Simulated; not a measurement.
# Phonons of NbC (Niobocarbide, Fm-3m) against volume, part 2 of 2

Wanted: Grüneisen parameters and pressure coefficients of the modes of NbC (Niobocarbide, Fm-3m).

DFT LDA, scalar-relativistic, plane waves, PAW; PAW set soft_1.

So far, highest optical mode at the zone centre (no LO-TO term) (cm⁻¹): step 5 (zone-centre response at rest) 555; step 7 (volume ratio 1.06) 492.

## (8) Ground state of a member: 0.9 times the volume at rest

The cell is set to 0.9 times the volume at rest; symmetry leaves nothing else free, so this is a single point.

input.yaml

```yaml
crystal:
  lattice:
    - [0.0, 2.1370577579, 2.1370577579]
    - [2.1370577579, 0.0, 2.1370577579]
    - [2.1370577579, 2.1370577579, 0.0]
  atoms:
    - { symbol: C, position: [0.5, 0.5, 0.5] }
    - { symbol: Nb, position: [0.0, 0.0, 0.0] }
kpoints:
  mp_grid: { grid: [16, 16, 16] }
hamiltonian:
  xc: lda
  pseudopotentials: { kind: paw, paw: { folder: soft_1 }, xc_functional: pbe }
scf:
  occupations: { method: methfessel_paxton, width: 0.2 }
output:
  forces: true
  stress: true
  eigenvalues: true
```

Launch:

```
dft run input.yaml --threads 4 --pin off --max-ram 10240MiB --backend cpu --events-out ev --progress --plain --runs-dir out
```

Numbers of over 12 decimals in the logs are rounded to 6 here.

The log of the run:

```text
[...]
Crystal: 2 atoms, lattice volume = 19.520 Å³
Basis set: ecut = 420 eV, 387 PW (Γ)
Bands: 13, of which v1, the nominal top of the filled ones, is band 9 counted from 1 (8 counted from 0)
Symmetry: 48 space group operations
[...]
k-points: 145 of 4096
[...]
k-point 0: bands = [... 5 lower, 19.9005, 19.9005, 19.9005, 21.1612, 21.1612, 21.1612, 21.9655, 21.9655, ... 4 higher]
  k-point 1: bands = [... 5 lower, 19.3950, 19.7302, 19.7302, 20.5303, 20.5303, 21.4775, 23.0004, 23.0004, ... 4 higher]
  k-point 2: bands = [... 5 lower, 18.4446, 18.8617, 18.8617, 20.6084, 20.6084, 21.9314, 24.4792, 24.4792, ... 4 higher]
  k-point 144: bands = [... 5 lower, 16.2874, 16.8225, 16.8225, 23.2877, 23.2877, 25.5061, 27.7974, 28.3959, ... 4 higher]
[key lines of the parts left out:]
SCF converged after 7 iterations
Free energy (F): -4686.596319 eV
Fermi energy:    21.471554 eV
P = ⅓ Tr σ = 43.7272 GPa (437.272 kbar)
```

It took 1.2 s on 4 threads of Arm Neoverse V1, shared host; peak memory 0.32 GiB.

Numbers from this step:

- pressure: 43.73 GPa
- volume per atom: 9.760 Å³

The forces vanish by symmetry, at a pressure of 43.73 GPa.

## (9) Modes of this member: 0.9 times the volume at rest

The zone-centre modes follow for 0.9 times the volume at rest.

input.yaml: that of step 8 with these lines changed.

```diff
@@ -16,4 +16,4 @@
 output:
-  forces: true
-  stress: true
   eigenvalues: true
+phonons:
+  method: dfpt
```

The log of the run:

```text
[...]
Crystal: 2 atoms, lattice volume = 19.520 Å³
Basis set: ecut = 420 eV, 387 PW (Γ), exchange–correlation on 48×48×48 points (8 copies of the dense FFT grid, shifted against one another)
Bands: 13, of which v1, the nominal top of the filled ones, is band 9 counted from 1 (8 counted from 0)
Symmetry: 48 space group operations
k-points: 349 of 4096 (irreducible under 8 space group operations, time reversal used)
[...]
k-point 2: bands = [... 5 lower, 18.4446, 18.8617, 18.8617, 20.6084, 20.6084, 21.9314, 24.4792, 24.4792, ... 4 higher]
  k-point 348: bands = [... 5 lower, 16.2874, 16.8225, 16.8225, 23.2877, 23.2877, 25.5061, 27.7975, 28.3960, ... 4 higher]
[...]
ASR residual: 5.384e-5 → 0.000e0 eV/Å²; symmetrization residual: 3.926e-8 eV/Å²
  ASR residual per site (eV/Å²): 7.93e-6 5.38e-5
  Γ frequencies (cm⁻¹): 0.00 0.00 0.00 667.13 667.13 667.13
[...]
[key lines of the parts left out:]
SCF converged after 9 iterations
Free energy (F): -4686.596320 eV
Fermi energy:    21.471574 eV
```

Wall time 8.2 s (4 threads); peak memory 0.55 GiB.

Numbers from this step:

```
sum-rule residual before enforcement                    : 5.38e-5 eV/Å²
highest optical mode at the zone centre (no LO-TO term) : 667.1 cm⁻¹
lowest optical zone-centre mode                         : 667.1 cm⁻¹
```

Patterns of degenerate modes are one choice out of their space. The modes at Γ (shares of kinetic energy by element, %):

```
mode  frequency (cm⁻¹)  symmetry  C %  Nb %
   1               0.0  acoustic   11    89
   2               0.0  acoustic   11    89
   3               0.0  acoustic   11    89
   4             667.1       T1u   89    11
   5             667.1       T1u   89    11
   6             667.1       T1u   89    11
```

The optical mode lies at 667.1 cm⁻¹.

For the highest optical mode at the zone centre (no LO-TO term), step 5 gave 555 cm⁻¹; this run, with volume ratio 0.9, gives 667 cm⁻¹ (+20 %).

## (10) The series together

The members are set side by side, also those not shown above.

Each row is one cell with its response, relaxed at fixed volume as far as symmetry leaves anything free; energies are extrapolated to zero smearing, and E0 is that at rest; shape and atoms are relaxed in each cell where symmetry leaves them free; all runs use 16×16×16 k points and Methfessel-Paxton smearing of 0.2 eV. State of the crystal along the series:

```
volume ratio  V (Å³/atom)  pressure (GPa)  E - E0 (meV/atom)
         0.9         9.76           43.73              135.2
        0.92        9.977           33.07              83.39
        0.94        10.19           23.48              45.23
        0.96        10.41           14.83               19.4
        0.98        10.63           7.034              4.688
        0.99        10.74            3.43              1.148
           1        10.84        0.007305                  0
        1.02        11.06          -6.327              4.349
        1.04        11.28          -12.04              16.84
        1.06        11.49          -17.18              36.68
```

Each mode is tracked from rest by its pattern, and modes that stay within 0.3 cm⁻¹ of each other stand once; shape and atoms are relaxed in each cell where symmetry leaves them free; all runs use 16×16×16 k points and Methfessel-Paxton smearing of 0.2 eV. Optical modes along the series:

```
V (Å³/atom)  mode 4 T1u (cm⁻¹)
       9.76              667.1
      9.977              643.7
      10.19              620.7
      10.41              598.2
      10.63              576.2
      10.74              565.3
      10.84              554.6
      11.06              533.3
      11.28              512.5
      11.49              491.9
```

From cubic fits (parabolas where under five rows exist) of ln ω and P against ln V through the rows within about 4 % of rest: γ = −d ln ω / d ln V and dω/dP = γ ω / B. Slopes at rest:

```
      mode  fitted frequency at rest (cm⁻¹)  Grüneisen parameter γ  dω/dP (cm⁻¹/GPa)
mode 4 T1u                            554.6                   1.94              3.21
```

## (11) Outcome

```yaml
members: 10
highest_optical_mode_at_the_zone_centre_no_lo_to_term_at_rest: 554.6 cm⁻¹
bulk_modulus_at_rest: 334 GPa
mode_4_t1u_gamma: 1.94
```

In words: The series spans -17.2 to 43.7 GPa, and the slope at rest gives a bulk modulus of 334 GPa. The optical mode has γ = 1.94 and moves by 3.2 cm⁻¹ for each GPa. One k mesh and one cutoff serve the ground states and modes of all volumes. These are harmonic frequencies at zero temperature: anharmonic shifts, linewidths and thermal expansion are left out. With no gap, or one that is small against the smearing, the frequencies hang on the k mesh and the smearing, most of all near Kohn anomalies. The runs are without spin polarisation, although the cell has an odd electron count. The PAW files were made for PBE; the program adapts parts of them to the functional of the run, but their partial waves stay those of PBE, an approximation that was not tested in this session. Only the zone centre was solved, so an instability at another wavevector cannot show here.

[Logs are printed without paths, hosts, clocks, repeated set-up lines and the standing remarks that a program may print on its own settings, such as how far it seeks lower states.]

[Hosts, paths, dates, database ids (printed as entryN), source tags and the programs' standing remarks are cut or masked in the printed files.]
